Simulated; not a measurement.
## HfC (Fm-3m): free strain along [100] against strain, fitted and tested on a withheld row

The database entry behind the starting cell differs from later determinations by our own check (about 0.2 % long), so it need not match the best structure at ambient conditions.

System: HfC (Fm-3m), 1 C and 1 Hf in the cell. From the study “HfC (Fm-3m): modes against uniaxial strain along [001]”.

Method: DFT PBEsol, scalar-relativistic, plane waves, PAW; PAW set soft_1. Settings shared by all rows: cutoff 420 eV, 16×16×16 k-mesh. Spin-orbit coupling is left out, which can matter for the heavy elements here. The PAW files were made for PBE; the program adapts parts of them to the functional of the run, but their partial waves stay those of PBE, an approximation that was not tested in this session. Only the zone centre was solved, so an instability at another wavevector cannot show here.

Stress is positive in compression; energies are extrapolated to zero smearing, and E0 is that at rest; the edges not held and the atoms are relaxed in each cell; all runs use 16×16×16 k points and Methfessel-Paxton smearing of 0.2 eV.

Results; the value marked ? is withheld:

| strain (%) | free strain along [100] (%) |
| --- | --- |
| -4 | 0.684 |
| -3 | ? |
| -2 | 0.335 |
| -1 | 0.166 |
| 0 | 0.000 |
| 1 | -0.160 |
| 2 | -0.314 |
| 3 | -0.462 |
| 4 | -0.603 |

Q: Choose a law, fit it, and give the withheld free strain along [100] (strain = -3 %).

**Law.** A free edge answers a strain in proportion at first, so a cubic holds the ratio and its change. In symbols, y = c0 + c1 x + c2 x² + c3 x³, both in %, with free strain along [100] in %.

**Fit.** Least squares on 8 rows gives c0 = 3.7959e-4, c1 = -0.1628, c2 = 0.0025117 and c3 = 1.2108e-4.

| strain (%) | computed | fit | computed − fit |
| --- | --- | --- | --- |
| -4 | 0.684 | 0.6840 | 0.0000 |
| -2 | 0.335 | 0.3351 | -0.0001 |
| -1 | 0.166 | 0.1656 | 0.0004 |
| 0 | 0.000 | 0.0004 | -0.0004 |
| 1 | -0.160 | -0.1598 | -0.0002 |
| 2 | -0.314 | -0.3142 | 0.0002 |
| 3 | -0.462 | -0.4621 | 0.0001 |
| 4 | -0.603 | -0.6029 | -0.0001 |

At zero strain the ratio is −c1 = 0.163, the Poisson ratio for this pair of directions.

**Prediction.** At strain = -3 % the law predicts 0.5081 %. The computed value is 0.507 %, 0.0011 below the prediction (0.2 % of it). The row lies between fitted rows, so this is an interpolation. The miss is 4.7 times the rms residual of the fit, 0.0002.

Wall times in the study that this comes from, which may hold more runs than are used here (PBEsol, HfC, 2 atoms, k-mesh 16×16×16, cutoff 420 eV), all on 4 threads of Arm Neoverse V1, shared host:

| run | runs | wall time |
| --- | --- | --- |
| cell relaxation | 10 | 5.5 to 13 s each |
| DFPT phonons | 9 | 16 to 43 s each |

[Hosts, paths, dates, database ids (printed as entryN), source tags and the programs' standing remarks are cut or masked in the printed files.]
